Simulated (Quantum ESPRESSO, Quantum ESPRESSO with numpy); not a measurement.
# MgO (Periclase) under biaxial strain, [001] free, part 3 of 3

How do the gap, the valleys and the masses of MgO (Periclase) change in a film strained to its substrate, grown along [001]? The cell was relaxed beforehand at this level; its volume lies 2.1 % over that of the starting entry.

Quantum ESPRESSO 7.5; DFT PBE, scalar-relativistic, plane waves, SSSP efficiency pseudopotentials.

So far, gap (eV): step 4 (band edges, strain +0 %) 4.49; step 10 (strain -0.01) 4.59; step 12 (strain 0.01) 4.35; step 14 (strain -0.015) 4.64; step 16 (strain 0.015) 4.28.

The database entry behind the starting cell differs from later determinations by our own check (about 0.1 % long), so it need not match the best structure at ambient conditions.

### 17. Cell, strain -2 %

The cell differs from the one that the last finished run ended in (a 3.011 → 2.994 Å, b 3.011 → 2.994 Å, c 3.048 → 2.943 Å, α 59.6 → 60.6°, β 59.6 → 60.6°, γ 60.8 → 58.9°).

Input file scf.in:

```
&control
   calculation = 'scf'
   prefix = 'x'
   outdir = './tmp'
   pseudo_dir = './pseudo'
   tprnfor = .true.
   tstress = .true.
/
&system
   ibrav = 0
   nat = 2
   ntyp = 2
   ecutwfc = 60.0
   ecutrho = 480.0
   occupations = 'smearing'
   smearing = 'gaussian'
   degauss = 0.001
/
&electrons
   conv_thr = 1.0d-10
   mixing_beta = 0.7
   electron_maxstep = 100
/
ATOMIC_SPECIES
 Mg     24.3050  Mg.upf
 O      15.9990  O.upf
CELL_PARAMETERS angstrom
     0.000000000    2.080764826    2.153099510
     2.080764826    0.000000000    2.153099510
     2.080764826    2.080764826    0.000000000
ATOMIC_POSITIONS crystal
 Mg     0.000000000   0.000000000   0.000000000
 O      0.500000000   0.500000000   0.500000000
K_POINTS automatic
 8 8 8 0 0 0
```

Started as:

```
> OMP_NUM_THREADS=1 mpirun -n 4 pw.x -nk 4 -in scf.in > scf.out
```

Log:

```text
[banner, memory and clock lines left out]
Program PWSCF v.7.5

     file Mg.upf: wavefunction(s)  3S renormalized
     file O.upf: wavefunction(s)  2P renormalized
     Message from routine setup:
     using ibrav=0 with symmetry is DISCOURAGED, use correct ibrav instead

     G-vector sticks info

     bravais-lattice index     =            0
     lattice parameter (alat)  =       5.6583  a.u.
     unit-cell volume          =     125.8162 (a.u.)^3
[...]
Total force =     0.000000     Total SCF correction =     0.000000

     Computing stress (Cartesian axis) and pressure

          total   stress  (Ry/bohr**3)                   (kbar)     P=       46.76
   0.00047684  -0.00000000   0.00000000           70.14       -0.00        0.00
  -0.00000000   0.00047684   0.00000000           -0.00       70.14        0.00
   0.00000000   0.00000000  -0.00000002            0.00        0.00       -0.00

     XML data file, charge density, pseudopotentials, collected wavefunctions
[key lines of the parts left out:]
!    total energy              =     -75.53641853 Ry
the Fermi energy is     6.6049 ev
convergence has been achieved in  10 iterations
```

Elapsed: 4 s, on 4 MPI ranks of Arm Neoverse V1, shared host; peak memory 0.22 GiB; 16 s of CPU time.

With a free strain of +1.41 %, built into this cell, the stress on the free axis is gone.

### 18. Band edges, strain -2 %

Input file bands.in:

```
&control
  verbosity = 'high'
   calculation = 'bands'
   prefix = 'x'
   outdir = './tmp'
   pseudo_dir = './pseudo'
/
&system
  nbnd = 12
   ibrav = 0
   nat = 2
   ntyp = 2
   ecutwfc = 60.0
   ecutrho = 480.0
   occupations = 'smearing'
   smearing = 'gaussian'
   degauss = 0.001
/
&electrons
  diago_full_acc = .true.
  diago_thr_init = 1.0d-9
   conv_thr = 1.0d-10
   mixing_beta = 0.7
   electron_maxstep = 100
/
ATOMIC_SPECIES
 Mg     24.3050  Mg.upf
 O      15.9990  O.upf
CELL_PARAMETERS angstrom
     0.000000000    2.080764826    2.153099510
     2.080764826    0.000000000    2.153099510
     2.080764826    2.080764826    0.000000000
ATOMIC_POSITIONS crystal
 Mg     0.000000000   0.000000000   0.000000000
 O      0.500000000   0.500000000   0.500000000
K_POINTS crystal
 106
   0.000000000  0.000000000  0.000000000 1
   0.000000000  0.002649312  0.002649312 1
   0.002649312  0.000000000  0.002649312 1
   0.002741411  0.002741411  0.000000000 1
   0.001873347  0.001873347  0.003746693 1
  -0.001873347  0.001873347  0.000000000 1
   0.001938471  0.003811817  0.001873347 1
  -0.001938471 -0.000065124  0.001873347 1
      [... 98 more points cut here ...]
```

Started as:

```
> OMP_NUM_THREADS=1 mpirun -n 4 pw.x -nk 4 -in bands.in > bands.out
```

Log:

```text
[banner, memory and clock lines left out]
Program PWSCF v.7.5

     file Mg.upf: wavefunction(s)  3S renormalized
     file O.upf: wavefunction(s)  2P renormalized

     Atomic positions and unit cell read from directory:
     ./tmp/x.save/

     Message from routine setup:
     using ibrav=0 with symmetry is DISCOURAGED, use correct ibrav instead

     G-vector sticks info

     bravais-lattice index     =            0
     lattice parameter (alat)  =       5.6583  a.u.
     unit-cell volume          =     125.8162 (a.u.)^3
     number of atoms/cell      =            2
[...]
25.3745  26.6413  27.7377  28.9409

          k = 0.0000 0.0038-0.0000 (   959 PWs)   bands (ev):

   -11.6488   5.6243   5.6248   5.6913  10.3841  21.2496  21.6116  21.6138
    25.3745  26.6413  27.7377  28.9409

          k = 0.0000-0.0000 0.0038 (   959 PWs)   bands (ev):

   -11.6488   5.6248   5.6248   5.6907  10.3842  21.2477  21.6139  21.6139
    25.3741  26.6386  27.7399  28.9433

     [... levels at further points cut ...]
          k = 0.0083-0.0083-0.0083 (   959 PWs)   bands (ev):

   -11.6474   5.6176   5.6241   5.6875  10.3933  21.2437  21.5963  21.6171
    25.4052  26.6258  27.7219  28.9573

     XML data file, pseudopotentials, collected wavefunctions
```

The job ended after 7.5 s (4 MPI ranks; peak memory 0.22 GiB; 30 s of CPU time).

Principal masses from central differences at 0.008 and 0.03 1/Å; none where several bands meet, where no mass tensor could be fitted or where the gap at the point is too small for a parabola; 0.04 and 0.08 1/Å away from Γ, extrapolated to zero step, since the plane-wave count jumps with k. Band extrema:

| band | point | k1 | k2 | k3 | valleys in the zone | degeneracy | E - E_VBM (eV) | direct gap there (eV) | m1 (m_e) | m2 (m_e) | m3 (m_e) | DOS mass of one valley (m_e) | conductivity mass (m_e) | non-parabolicity (1/eV) |
| --- | --- | --- | --- | --- | --- | --- | --- | --- | --- | --- | --- | --- | --- | --- |
| conduction | Γ | 0 | 0 | 0 | 1 | 1 | 4.692 | 4.692 | 0.329 | 0.356 | 0.356 | 0.347 | 0.346 | - |
| valence | Γ | 0 | 0 | 0 | 1 | 1 | 0 | 4.692 | 0.384 | 2.36 | 2.36 | 1.29 | 0.869 | - |

The gap is 4.692 eV, +203 meV against the first member of the series.

### 19. Cell, strain +2 %

The cell differs from the one that the last finished run ended in (a 2.994 → 3.014 Å, b 2.994 → 3.014 Å, c 2.943 → 3.063 Å, α 60.6 → 59.5°, β 60.6 → 59.5°, γ 58.9 → 61.1°).

scf.in, as its differences from that of step 17:

```diff
@@ -27,5 +27,5 @@
 CELL_PARAMETERS angstrom
-     0.000000000    2.080764826    2.153099510
-     2.080764826    0.000000000    2.153099510
-     2.080764826    2.080764826    0.000000000
+     0.000000000    2.165694002    2.096436042
+     2.165694002    0.000000000    2.096436042
+     2.165694002    2.165694002    0.000000000
 ATOMIC_POSITIONS crystal
```

Started as:

```
> OMP_NUM_THREADS=1 mpirun -n 4 pw.x -nk 4 -in scf.in > scf.out
```

Log:

```text
[banner, memory and clock lines left out]
Program PWSCF v.7.5

     file Mg.upf: wavefunction(s)  3S renormalized
     file O.upf: wavefunction(s)  2P renormalized
     Message from routine setup:
     using ibrav=0 with symmetry is DISCOURAGED, use correct ibrav instead

     G-vector sticks info

     bravais-lattice index     =            0
     lattice parameter (alat)  =       5.6960  a.u.
     unit-cell volume          =     132.7096 (a.u.)^3
[...]
Total force =     0.000000     Total SCF correction =     0.000000

     Computing stress (Cartesian axis) and pressure

          total   stress  (Ry/bohr**3)                   (kbar)     P=      -36.14
  -0.00036853  -0.00000000   0.00000000          -54.21       -0.00        0.00
  -0.00000000  -0.00036853   0.00000000           -0.00      -54.21        0.00
   0.00000000   0.00000000   0.00000002            0.00        0.00        0.00

     XML data file, charge density, pseudopotentials, collected wavefunctions
[key lines of the parts left out:]
!    total energy              =     -75.53673912 Ry
the Fermi energy is     5.6069 ev
convergence has been achieved in  10 iterations
```

Wall time 4.1 s (4 MPI ranks); peak memory 0.22 GiB.

With a free strain of -1.26 %, built into this cell, the stress on the free axis is gone.

### 20. Band edges, strain +2 %

Input file bands.in:

```
&control
  verbosity = 'high'
   calculation = 'bands'
   prefix = 'x'
   outdir = './tmp'
   pseudo_dir = './pseudo'
/
&system
  nbnd = 12
   ibrav = 0
   nat = 2
   ntyp = 2
   ecutwfc = 60.0
   ecutrho = 480.0
   occupations = 'smearing'
   smearing = 'gaussian'
   degauss = 0.001
/
&electrons
  diago_full_acc = .true.
  diago_thr_init = 1.0d-9
   conv_thr = 1.0d-10
   mixing_beta = 0.7
   electron_maxstep = 100
/
ATOMIC_SPECIES
 Mg     24.3050  Mg.upf
 O      15.9990  O.upf
CELL_PARAMETERS angstrom
     0.000000000    2.165694002    2.096436042
     2.165694002    0.000000000    2.096436042
     2.165694002    2.165694002    0.000000000
ATOMIC_POSITIONS crystal
 Mg     0.000000000   0.000000000   0.000000000
 O      0.500000000   0.500000000   0.500000000
K_POINTS crystal
 106
   0.000000000  0.000000000  0.000000000 1
   0.000000000  0.002757447  0.002757447 1
   0.002757447  0.000000000  0.002757447 1
   0.002669265  0.002669265  0.000000000 1
   0.001949810  0.001949810  0.003899619 1
  -0.001949810  0.001949810  0.000000000 1
   0.001887456  0.003837265  0.001949810 1
  -0.001887456  0.000062354  0.001949810 1
      [... 98 more points cut here ...]
```

Started as:

```
> OMP_NUM_THREADS=1 mpirun -n 4 pw.x -nk 4 -in bands.in > bands.out
```

Log:

```text
[banner, memory and clock lines left out]
Program PWSCF v.7.5

     file Mg.upf: wavefunction(s)  3S renormalized
     file O.upf: wavefunction(s)  2P renormalized

     Atomic positions and unit cell read from directory:
     ./tmp/x.save/

     Message from routine setup:
     using ibrav=0 with symmetry is DISCOURAGED, use correct ibrav instead

     G-vector sticks info

     bravais-lattice index     =            0
     lattice parameter (alat)  =       5.6960  a.u.
     unit-cell volume          =     132.7096 (a.u.)^3
     number of atoms/cell      =            2
[...]
24.4211  25.6481  26.6896  27.8448

          k =-0.0000 0.0038 0.0000 (  1017 PWs)   bands (ev):

   -11.8966   5.0779   5.1567   5.1573   9.3685  20.5632  20.5653  20.8937
    24.4211  25.6481  26.6896  27.8448

          k = 0.0000-0.0000 0.0038 (  1017 PWs)   bands (ev):

   -11.8966   5.0774   5.1573   5.1573   9.3684  20.5652  20.5652  20.8914
    24.4215  25.6504  26.6884  27.8449

     [... levels at further points cut ...]
          k = 0.0083-0.0083-0.0083 (  1017 PWs)   bands (ev):

   -11.8953   5.0738   5.1503   5.1564   9.3782  20.5490  20.5682  20.8861
    24.4520  25.6318  26.6652  27.8605

     XML data file, pseudopotentials, collected wavefunctions
```

Run time: 8.8 s. Hardware: 4 MPI ranks; peak memory 0.22 GiB.

Principal masses from central differences at 0.008 and 0.03 1/Å; none where several bands meet, where no mass tensor could be fitted or where the gap at the point is too small for a parabola; 0.04 and 0.08 1/Å away from Γ, extrapolated to zero step, since the plane-wave count jumps with k. Band extrema:

| band | point | k1 | k2 | k3 | valleys in the zone | degeneracy | E - E_VBM (eV) | direct gap there (eV) | m1 (m_e) | m2 (m_e) | m3 (m_e) | DOS mass of one valley (m_e) | conductivity mass (m_e) | non-parabolicity (1/eV) |
| --- | --- | --- | --- | --- | --- | --- | --- | --- | --- | --- | --- | --- | --- | --- |
| conduction | Γ | 0 | 0 | 0 | 1 | 1 | 4.21 | 4.21 | 0.32 | 0.32 | 0.343 | 0.328 | 0.328 | - |
| valence | Γ | 0 | 0 | 0 | 1 | 2 | 0 | 4.21 | - | - | - | - | - | - |

The gap is 4.210 eV, -279 meV against the first member of the series.

### 21. The series

This step: DFT PBE, scalar-relativistic, plane waves, SSSP efficiency pseudopotentials (Quantum ESPRESSO with numpy post-processing).

In-plane strain imposed, axis 001 free. Series, by row:

| imposed strain | strain of the first free axis | strain of the second free axis | pressure (GPa) | volume (Å³/atom) | gap (eV) | VBM | CBM | electron conductivity mass (m_e) | hole conductivity mass (m_e) | next valence level below the top (eV) |
| --- | --- | --- | --- | --- | --- | --- | --- | --- | --- | --- |
| -0.02 | 0.01407 | - | 4.68 | 9.322 | 4.692 | Γ | Γ | 0.346 | 0.869 | 0.0664 |
| -0.015 | 0.01035 | - | 3.4 | 9.383 | 4.642 | Γ | Γ | 0.344 | - | 0.0514 |
| -0.01 | 0.00678 | - | 2.19 | 9.445 | 4.591 | Γ | Γ | 0.342 | - | 0.0352 |
| -0.005 | 0.00331 | - | 1.05 | 9.508 | 4.541 | Γ | Γ | 0.34 | - | 0.018 |
| 0 | 0 | - | -0.02 | 9.572 | 4.489 | Γ | Γ | 0.337 | 2.37 | - |
| 0.005 | -0.00331 | - | -1.01 | 9.636 | 4.42 | Γ | Γ | 0.335 | 2.52 | 0.019 |
| 0.01 | -0.00652 | - | -1.94 | 9.701 | 4.351 | Γ | Γ | 0.333 | 2.54 | 0.0385 |
| 0.015 | -0.00962 | - | -2.8 | 9.766 | 4.281 | Γ | Γ | 0.33 | 2.53 | 0.0586 |
| 0.02 | -0.01262 | - | -3.61 | 9.833 | 4.21 | Γ | Γ | 0.328 | 2.5 | 0.0793 |

### 22. Summary of results

- strain -2 %: gap 4.692 eV, electron conductivity mass 0.346 mₑ
- strain -1.5 %: gap 4.642 eV, electron conductivity mass 0.344 mₑ
- strain -1 %: gap 4.591 eV, electron conductivity mass 0.342 mₑ
- strain -0.5 %: gap 4.541 eV, electron conductivity mass 0.34 mₑ
- strain +0 %: gap 4.489 eV, electron conductivity mass 0.337 mₑ
- strain +0.5 %: gap 4.420 eV, electron conductivity mass 0.335 mₑ
- strain +1 %: gap 4.351 eV, electron conductivity mass 0.333 mₑ
- strain +1.5 %: gap 4.281 eV, electron conductivity mass 0.33 mₑ
- strain +2 %: gap 4.210 eV, electron conductivity mass 0.328 mₑ

**Reading.** Under compression the gap changes by +101 meV for each per cent of compression (line through 5 points, worst residual 0 meV). Under tension the gap changes by -139 meV for each per cent of tension (line through 5 points, worst residual 0 meV). At small strain the free axis responds with -0.66 times the imposed strain, which is −2C12/C11 in a cubic crystal. The strain splits the valence top: the next level lies 35 meV below it at -1 % and 38 meV below it at +1 %. Without spin–orbit coupling, spacings that are not well above its splitting, and the hole masses, are not those of the real crystal. The structure type is kept, and no dislocations or phase changes relieve the strain. Valleys keep the names that they have in the unstrained crystal. Masses in the series are curvatures where the edge is a single band and thermal averages where it is degenerate or crowded, so they are not all alike in kind. Semilocal functionals usually give gaps that are too small, and light masses that are too light along with them.

[Launcher and loader lines and one remark on files are left out of these logs.]

[Logs are printed without paths, hosts, clocks, repeated set-up lines and the standing remarks that a program may print on its own settings, such as how far it seeks lower states.]

[Hosts, paths, dates, database ids (printed as entryN), source tags and the programs' standing remarks are cut or masked in the printed files.]
